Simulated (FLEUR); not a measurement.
# Collinear magnetic orders of ErSe with FLEUR

Wanted: the moments of ErSe and the energy of each order that was tried.

Method: PBE with U = 6.7 eV, J = 0.7 eV on Er f; all-electron FLAPW, Dirac cores, scalar-relativistic bands, in FLEUR MaX-R8.1.

This is a report of a sequence of runs, with most program output left out.

### Step 1. The starting structure

Symmetry: Fm-3m, No. 225, cubic system. The conventional cell has a = 5.675 Å, b = 5.675 Å, c = 5.675 Å, α = 90.00°, β = 90.00°, γ = 90.00°. Nearest to Er lie 6 Se at 2.84 Å. Se has 6 Er at 2.84 Å nearest. Farther neighbours and most contacts between anions are not listed.

The cell comes from a database of computed structures and need not be the stable phase.

### Step 2. Run 1 (ferro +)

The parallel start comes first: it shows whether parallel moments hold. The U counters the self-interaction that shrinks the moments of a localised shell.

The file n_mmp_mat seeds the f occupations with whole cubic orbitals by Hund's first rule, so that the U acts from the first pass. inpgen writes inp.xml from crystal.txt; cutoffs, mixing, functional, smearing and local orbitals are then set in the file. The k list default-1 (kpts.xml, not shown) is a Γ-centred 6×6×6 mesh; where the ranks do not divide the number of points, some are split in two of half the weight.

Input file inp.xml:

```
<?xml version="1.0" encoding="UTF-8" standalone="no"?>
<fleurInput fleurInputVersion="0.39">
   <comment>
      ErSe
   </comment>
   <calculationSetup>
      <cutoffs Kmax="3.6" Gmax="10.8" GmaxXC="10.8" numbands="0"/>
      <scfLoop itmax="130" minDistance="0.0001" maxIterBroyd="15" imix="Anderson" alpha="0.05" precondParam="0.0" spinf="2.0" sdNocoIR="T"/>
      <coreElectrons ctail="T" frcor="F" kcrel="0" coretail_lmax="0"/>
      <xcFunctional name="pbe" relativisticCorrections="F"/>
      <magnetism jspins="2"/>
      <soc l_soc="F" theta="0.0" phi="0.0" spav="F"/>
      <expertModes spex="0" secvar="F"/>
      <geometryOptimization l_f="F" forcealpha="1.0" forcemix="BFGS" epsdisp="0.00001" epsforce="0.00001"/>
      <ldaU l_linMix="F" mixParam="0.05" spinf="1.0"/>
   </calculationSetup>
   <cell>
      <bzIntegration valenceElectrons="38.0" mode="hist" fermiSmearingEnergy="0.00110248">
         <kPointListSelection listName="default-1"/>
         <xi:include xmlns:xi="http://www.w3.org/2001/XInclude" href="kpts.xml"> </xi:include>
      </bzIntegration>
      <xi:include xmlns:xi="http://www.w3.org/2001/XInclude" href="sym.xml"> </xi:include>
      <bulkLattice scale="1.0">
         <bravaisMatrix>
            <row-1>    0.0000000000000000     5.3619539660815354     5.3619539660815354</row-1>
            <row-2>    5.3619539660815354     0.0000000000000000     5.3619539660815354</row-2>
            <row-3>    5.3619539660815354     5.3619539660815354     0.0000000000000000</row-3>
         </bravaisMatrix>
      </bulkLattice>
   </cell>
   <atomSpecies>
      <species name="Erbium (Er3.000" element="Er" atomicNumber="68">
         <mtSphere radius="2.61" gridPoints="863" logIncrement="0.015"/>
         <atomicCutoffs lmax="10" lnonsphr="8"/>
         <electronConfig flipSpins="F">
            <coreConfig>(1s1/2) (2s1/2) (2p1/2) (2p3/2) (3s1/2) (3p1/2) (3p3/2) (4s1/2) (3d3/2) (3d5/2) (4p1/2) (4p3/2) (4d3/2) (4d5/2)</coreConfig>
            <valenceConfig>(5s1/2) (5p1/2) (5p3/2) (6s1/2) (4f5/2) (4f7/2)</valenceConfig>
            <stateOccupation state="(4f5/2)" spinUp="3.0" spinDown="2.1428571428571"/>
            <stateOccupation state="(4f7/2)" spinUp="4.0" spinDown="2.8571428571429"/>
         </electronConfig>
         <energyParameters s="6" p="6" d="5" f="4"/>
         <ldaU l="3" U="6.7" J="0.7" l_amf="F"/>
         <lo type="SCLO" l="0" n="5" eDeriv="0"/>
         <lo type="SCLO" l="1" n="5" eDeriv="0"/>
      </species>
      <species name="Selenium (Se)" element="Se" atomicNumber="34">
         <mtSphere radius="2.61" gridPoints="863" logIncrement="0.015"/>
         <atomicCutoffs lmax="10" lnonsphr="8"/>
         <electronConfig flipSpins="F">
            <coreConfig>(1s1/2) (2s1/2) (2p1/2) (2p3/2) (3s1/2) (3p1/2) (3p3/2)</coreConfig>
            <valenceConfig>(4s1/2) (3d3/2) (3d5/2) (4p1/2) (4p3/2)</valenceConfig>
            <stateOccupation state="(4p1/2)" spinUp="0.666667" spinDown="0.666667"/>
            <stateOccupation state="(4p3/2)" spinUp="1.333333" spinDown="1.333333"/>
         </electronConfig>
         <energyParameters s="4" p="4" d="3" f="4"/>
      </species>
   </atomSpecies>
   <atomGroups>
      <atomGroup species="Erbium (Er3.000">
         <relPos label="                   1">.0000000000 .0000000000 .0000000000</relPos>
         <force calculate="T" relaxXYZ="TTT"/>
      </atomGroup>
      <atomGroup species="Selenium (Se)">
         <relPos label="                   2">1.000/2.000 1.000/2.000 1.000/2.000</relPos>
         <force calculate="T" relaxXYZ="TTT"/>
      </atomGroup>
   </atomGroups>
   <output dos="F" band="F" slice="F">
      <bandDOS minEnergy="-.5*Htr" maxEnergy="0.5*Htr" sigma="0.015" storeEVData="T"/>
      <plotting iplot="0" polar="F">
         <plot TwoD="T" vec1="  1.0  0.0  0.0" vec2="  0.0  1.0  0.0" vec3="  0.0  0.0  1.0" zero="  0.0  0.0  0.0" file="plot"/>
      </plotting>
      <moessbauerParams electricFieldGradient="F" isomerShift="F" coreHyperfine="F" valenceHyperfine="F"/>
   </output>
</fleurInput>
```

Input file crystal.txt:

```
ErSe
&input film=F cartesian=F /
0.00000000000  2.83742384480  2.83742384480
2.83742384480  0.00000000000  2.83742384480
2.83742384480  2.83742384480  0.00000000000
1.8897261246
1.0 1.0 1.0

2
68 0.00000000000  0.00000000000  0.00000000000 : 3.000
34 0.50000000000  0.50000000000  0.50000000000

&kpt div1=6 div2=6 div3=6 gamma=T /
```

Launch:

```bash
$ OMP_NUM_THREADS=1 inpgen -f crystal.txt > inpgen.log  # inp.xml is then edited as shown
$ OMP_NUM_THREADS=1 mpirun -n 2 fleur_MPI > fleur.log
```

The job ended after 21 s (2 MPI ranks of Arm Neoverse V2, shared host; peak memory 0.16 GiB; 42 s of CPU time).

Numbers from this step:

```
free energy                                                       : -422593.8374 eV
program's band gap on this mesh (in a metal only a level spacing) : 5.54e-4 eV
magnetization                                                     : 2.495 μB
final state                                                       : ferromagnetic
largest moment                                                    : 2.568 μB
```

After 26 cycles the largest moment stands at 2.57 μB.

### Step 3. Order 2, typed as antiferro q=(0,0,1/2) +-

An opposed order shows whether neighbours prefer unlike signs.

The cell is doubled to 4 atoms to hold this order. The mesh is halved along the doubled vector, so that both cells sample the same points. The k list default-1 (kpts.xml, not shown) is a Γ-centred 6×6×3 mesh.

inp.xml, as its differences from that of step 2:

```diff
@@ -17,3 +17,3 @@
    <cell>
-      <bzIntegration valenceElectrons="38.0" mode="hist" fermiSmearingEnergy="0.00110248">
+      <bzIntegration valenceElectrons="76.0" mode="hist" fermiSmearingEnergy="0.00110248">
          <kPointListSelection listName="default-1"/>
@@ -26,3 +26,3 @@
             <row-2>    5.3619539660815354     0.0000000000000000     5.3619539660815354</row-2>
-            <row-3>    5.3619539660815354     5.3619539660815354     0.0000000000000000</row-3>
+            <row-3>   10.7239079321630708    10.7239079321630708     0.0000000000000000</row-3>
          </bravaisMatrix>
@@ -39,2 +39,16 @@
             <stateOccupation state="(4f7/2)" spinUp="4.0" spinDown="2.8571428571429"/>
+         </electronConfig>
+         <energyParameters s="6" p="6" d="5" f="4"/>
+         <ldaU l="3" U="6.7" J="0.7" l_amf="F"/>
+         <lo type="SCLO" l="0" n="5" eDeriv="0"/>
+         <lo type="SCLO" l="1" n="5" eDeriv="0"/>
+      </species>
+      <species name="Erbium (Er-3.000" element="Er" atomicNumber="68">
+         <mtSphere radius="2.61" gridPoints="863" logIncrement="0.015"/>
+         <atomicCutoffs lmax="10" lnonsphr="8"/>
+         <electronConfig flipSpins="F">
+            <coreConfig>(1s1/2) (2s1/2) (2p1/2) (2p3/2) (3s1/2) (3p1/2) (3p3/2) (4s1/2) (3d3/2) (3d5/2) (4p1/2) (4p3/2) (4d3/2) (4d5/2)</coreConfig>
+            <valenceConfig>(5s1/2) (5p1/2) (5p3/2) (6s1/2) (4f5/2) (4f7/2)</valenceConfig>
+            <stateOccupation state="(4f5/2)" spinUp="2.1428571428571" spinDown="3.0"/>
+            <stateOccupation state="(4f7/2)" spinUp="2.8571428571429" spinDown="4.0"/>
          </electronConfig>
@@ -62,4 +76,9 @@
       </atomGroup>
+      <atomGroup species="Erbium (Er-3.000">
+         <relPos label="                   2">.0000000000 .0000000000 1.000/2.000</relPos>
+         <force calculate="T" relaxXYZ="TTT"/>
+      </atomGroup>
       <atomGroup species="Selenium (Se)">
-         <relPos label="                   2">1.000/2.000 1.000/2.000 1.000/2.000</relPos>
+         <relPos label="                   3">1.000/2.000 1.000/2.000 1.000/4.000</relPos>
+         <relPos label="                   4">1.000/2.000 1.000/2.000 -1.000/4.000</relPos>
          <force calculate="T" relaxXYZ="TTT"/>
```

Input file crystal.txt:

```
ErSe
&input film=F cartesian=F /
0.00000000000  2.83742384480  2.83742384480
2.83742384480  0.00000000000  2.83742384480
5.67484768960  5.67484768960  0.00000000000
1.8897261246
1.0 1.0 1.0

4
68 0.00000000000  0.00000000000  0.00000000000 : 3.000
68 0.00000000000  0.00000000000  0.50000000000 : -3.000
34 0.50000000000  0.50000000000  0.25000000000
34 0.50000000000  0.50000000000  0.75000000000

&kpt div1=6 div2=6 div3=3 gamma=T /
```

Elapsed: 7.8 min, on 2 MPI ranks; peak memory 0.32 GiB.

Spin moment in the muffin-tin sphere by atom:

| atom | spin moment in the muffin-tin sphere (μB) |
| --- | --- |
| Er1 | 2.64 |
| Er2 | -2.64 |
| Se3 | 0.00 |
| Se4 | 0.00 |

This step gave:

```yaml
free_energy: -845187.6809 eV
program_s_band_gap_on_this_mesh_in_a_metal_only_a_level_spacing: 2.95e-7 eV
magnetization: 0 μB
final_state: antiferromagnetic
```

It lies 3.07 meV a seeded atom under the first start, and its largest moment is 2.64 μB against 2.57 μB.

### Step 4. Order 3, typed as antiferro q=(0,1/2,1/2) +-

The cell is doubled to 4 atoms to hold this order. The mesh is halved along the doubled vector, so that both cells sample the same points. The k list default-1 (kpts.xml, not shown) is a Γ-centred 6×3×6 mesh.

inp.xml, as its differences from that of step 3:

```diff
@@ -25,4 +25,4 @@
             <row-1>    0.0000000000000000     5.3619539660815354     5.3619539660815354</row-1>
-            <row-2>    5.3619539660815354     0.0000000000000000     5.3619539660815354</row-2>
-            <row-3>   10.7239079321630708    10.7239079321630708     0.0000000000000000</row-3>
+            <row-2>   10.7239079321630708     0.0000000000000000    10.7239079321630708</row-2>
+            <row-3>   10.7239079321630708     5.3619539660815354     5.3619539660815354</row-3>
          </bravaisMatrix>
@@ -77,3 +77,3 @@
       <atomGroup species="Erbium (Er-3.000">
-         <relPos label="                   2">.0000000000 .0000000000 1.000/2.000</relPos>
+         <relPos label="                   2">.0000000000 1.000/2.000 .0000000000</relPos>
          <force calculate="T" relaxXYZ="TTT"/>
@@ -81,4 +81,7 @@
       <atomGroup species="Selenium (Se)">
-         <relPos label="                   3">1.000/2.000 1.000/2.000 1.000/4.000</relPos>
-         <relPos label="                   4">1.000/2.000 1.000/2.000 -1.000/4.000</relPos>
+         <relPos label="                   3">1.000/2.000 .0000000000 1.000/2.000</relPos>
+         <force calculate="T" relaxXYZ="TTT"/>
+      </atomGroup>
+      <atomGroup species="Selenium (Se)">
+         <relPos label="                   4">1.000/2.000 1.000/2.000 1.000/2.000</relPos>
          <force calculate="T" relaxXYZ="TTT"/>
```

Input file crystal.txt:

```
ErSe
&input film=F cartesian=F /
0.00000000000  2.83742384480  2.83742384480
5.67484768960  0.00000000000  5.67484768960
5.67484768960  2.83742384480  2.83742384480
1.8897261246
1.0 1.0 1.0

4
68 0.00000000000  0.00000000000  0.00000000000 : 3.000
68 0.00000000000  0.50000000000  0.00000000000 : -3.000
34 0.50000000000  0.00000000000  0.50000000000
34 0.50000000000  0.50000000000  0.50000000000

&kpt div1=6 div2=3 div3=6 gamma=T /
```

It took 6.4 min on 2 MPI ranks; peak memory 0.32 GiB; 13 min of CPU time.

Spin moment in the muffin-tin sphere by atom:

| atom | spin moment in the muffin-tin sphere (μB) |
| --- | --- |
| Er1 | 2.62 |
| Er2 | -2.62 |
| Se3 | 0.00 |
| Se4 | 0.00 |

This step gave:

| Quantity | Value |
| --- | --- |
| free energy | -845187.6884 eV |
| program's band gap on this mesh (in a metal only a level spacing) | 7.32e-7 eV |
| magnetization | 0 μB |
| final state | antiferromagnetic |

It lies 6.79 meV a seeded atom under the first start, and its largest moment is 2.62 μB against 2.57 μB.

### Step 5. A faulty input

An input with a fault is tried, to see how the program answers.

inp.xml, as its differences from that of step 2:

```diff
@@ -7,3 +7,3 @@
       <cutoffs Kmax="3.6" Gmax="10.8" GmaxXC="10.8" numbands="0"/>
-      <scfLoop itmax="130" minDistance="0.0001" maxIterBroyd="15" imix="Anderson" alpha="0.05" precondParam="0.0" spinf="2.0" sdNocoIR="T"/>
+      <scfLoop itmax="4" minDistance="0.0001" maxIterBroyd="15" imix="Anderson" alpha="0.05" precondParam="0.0" spinf="2.0" sdNocoIR="T"/>
       <coreElectrons ctail="T" frcor="F" kcrel="0" coretail_lmax="0"/>
```

crystal.txt is that of step 2.

The job ended after 4 s (2 MPI ranks; peak memory 0.18 GiB).

The run stopped without converging, so none of its numbers is a property of the system.

The fault in the input: too few SCF iterations.

The limit on cycles came before convergence; raising itmax mends this.

### Step 6. Ranking

Free energies are divided by the number of seeded atoms, so that cells of unlike size compare. Wavevectors q in the names are fractions of the primitive cell's reciprocal vectors.

Orders:

| start | final state | typed order kept | energy over the lowest (meV a seeded atom) | largest sphere moment (μB) | net moment (μB a primitive cell) | mesh matched | CPU time (s) |
| --- | --- | --- | --- | --- | --- | --- | --- |
| ferro + | ferromagnetic | yes | 6.788 | 2.568 | 2.495 | yes | 41.66 |
| antiferro q=(0,0,1/2) +- | antiferromagnetic | yes | 3.714 | 2.644 | 0 | yes | 933.5 |
| antiferro q=(0,1/2,1/2) +- | antiferromagnetic | yes | 0 | 2.624 | 0 | yes | 772.8 |

### Step 7. Spin–orbit coupling, moments along [001]

Spin–orbit coupling ties the spins to the lattice and lets orbital moments form.

A new self-consistent run of the start antiferro q=(0,1/2,1/2) +-, with the moments along z. Here n_mmp_mat seeds f states of whole m by Hund's three rules.

inp.xml, as its differences from that of step 2:

```diff
@@ -6,3 +6,3 @@
    <calculationSetup>
-      <cutoffs Kmax="3.6" Gmax="10.8" GmaxXC="10.8" numbands="0"/>
+      <cutoffs Kmax="3.6" Gmax="10.8" GmaxXC="10.8" numbands="156"/>
       <scfLoop itmax="130" minDistance="0.0001" maxIterBroyd="15" imix="Anderson" alpha="0.05" precondParam="0.0" spinf="2.0" sdNocoIR="T"/>
@@ -11,3 +11,3 @@
       <magnetism jspins="2"/>
-      <soc l_soc="F" theta="0.0" phi="0.0" spav="F"/>
+      <soc l_soc="T" theta="0.0" phi="0.0" spav="F"/>
       <expertModes spex="0" secvar="F"/>
@@ -17,3 +17,3 @@
    <cell>
-      <bzIntegration valenceElectrons="38.0" mode="hist" fermiSmearingEnergy="0.00110248">
+      <bzIntegration valenceElectrons="76.0" mode="hist" fermiSmearingEnergy="0.00110248">
          <kPointListSelection listName="default-1"/>
@@ -25,4 +25,4 @@
             <row-1>    0.0000000000000000     5.3619539660815354     5.3619539660815354</row-1>
-            <row-2>    5.3619539660815354     0.0000000000000000     5.3619539660815354</row-2>
-            <row-3>    5.3619539660815354     5.3619539660815354     0.0000000000000000</row-3>
+            <row-2>   10.7239079321630708     0.0000000000000000    10.7239079321630708</row-2>
+            <row-3>   10.7239079321630708     5.3619539660815354     5.3619539660815354</row-3>
          </bravaisMatrix>
@@ -39,2 +39,16 @@
             <stateOccupation state="(4f7/2)" spinUp="4.0" spinDown="2.8571428571429"/>
+         </electronConfig>
+         <energyParameters s="6" p="6" d="5" f="4"/>
+         <ldaU l="3" U="6.7" J="0.7" l_amf="F"/>
+         <lo type="SCLO" l="0" n="5" eDeriv="0"/>
+         <lo type="SCLO" l="1" n="5" eDeriv="0"/>
+      </species>
+      <species name="Erbium (Er-3.000" element="Er" atomicNumber="68">
+         <mtSphere radius="2.61" gridPoints="863" logIncrement="0.015"/>
+         <atomicCutoffs lmax="10" lnonsphr="8"/>
+         <electronConfig flipSpins="F">
+            <coreConfig>(1s1/2) (2s1/2) (2p1/2) (2p3/2) (3s1/2) (3p1/2) (3p3/2) (4s1/2) (3d3/2) (3d5/2) (4p1/2) (4p3/2) (4d3/2) (4d5/2)</coreConfig>
+            <valenceConfig>(5s1/2) (5p1/2) (5p3/2) (6s1/2) (4f5/2) (4f7/2)</valenceConfig>
+            <stateOccupation state="(4f5/2)" spinUp="2.1428571428571" spinDown="3.0"/>
+            <stateOccupation state="(4f7/2)" spinUp="2.8571428571429" spinDown="4.0"/>
          </electronConfig>
@@ -62,4 +76,12 @@
       </atomGroup>
+      <atomGroup species="Erbium (Er-3.000">
+         <relPos label="                   2">.0000000000 1.000/2.000 .0000000000</relPos>
+         <force calculate="T" relaxXYZ="TTT"/>
+      </atomGroup>
       <atomGroup species="Selenium (Se)">
-         <relPos label="                   2">1.000/2.000 1.000/2.000 1.000/2.000</relPos>
+         <relPos label="                   3">1.000/2.000 .0000000000 1.000/2.000</relPos>
+         <force calculate="T" relaxXYZ="TTT"/>
+      </atomGroup>
+      <atomGroup species="Selenium (Se)">
+         <relPos label="                   4">1.000/2.000 1.000/2.000 1.000/2.000</relPos>
          <force calculate="T" relaxXYZ="TTT"/>
```

Input file crystal.txt:

```
ErSe
&input film=F cartesian=F /
0.00000000000  2.83742384480  2.83742384480
5.67484768960  0.00000000000  5.67484768960
5.67484768960  2.83742384480  2.83742384480
1.8897261246
1.0 1.0 1.0

4
68 0.00000000000  0.00000000000  0.00000000000 : 3.000
68 0.00000000000  0.50000000000  0.00000000000 : -3.000
34 0.50000000000  0.00000000000  0.50000000000
34 0.50000000000  0.50000000000  0.50000000000

&soc 0.0000000 0.0000000 /
&kpt div1=6 div2=3 div3=6 gamma=T /
```

Wall time 35 min (2 MPI ranks); peak memory 0.71 GiB.

The run was cut off at its time limit.

After 65 cycles the density distance stands at 4.2e-4 me/bohr³, above the threshold of 0.0001.

### Step 8. What came out

| Property | Result |
| --- | --- |
| lowest state found | antiferromagnetic (typed antiferro q=(0,1/2,1/2) +-) |
| largest site spin moment | 2.62 μB |
| next finished state | antiferromagnetic, 3.71 meV a seeded atom higher |

The lowest state found is antiferromagnetic, reached from the start antiferro q=(0,1/2,1/2) +-, with moments up to 2.62 μB. The next finished state costs 3.7 meV a seeded atom. The self-consistent run with spin–orbit coupling gave no result. This is the lowest of 3 finished starts, no proof of the ground state. Open f shells have many stationary orbital fillings, so the state need not be the lowest, and spin-only moments miss the orbital part.

[Logs and program files are shortened in this print: banners, set-up blocks, solver, clock and traceback lines can be left out without a mark of their own.]

[Logs are printed without paths, hosts, clocks, repeated set-up lines and the standing remarks that a program may print on its own settings, such as how far it seeks lower states.]

[Hosts, paths, dates, database ids (printed as entryN), source tags and the programs' standing remarks are cut or masked in the printed files.]

[Where a cell is said to come from a database of computed structures, the database is the Materials Project.]
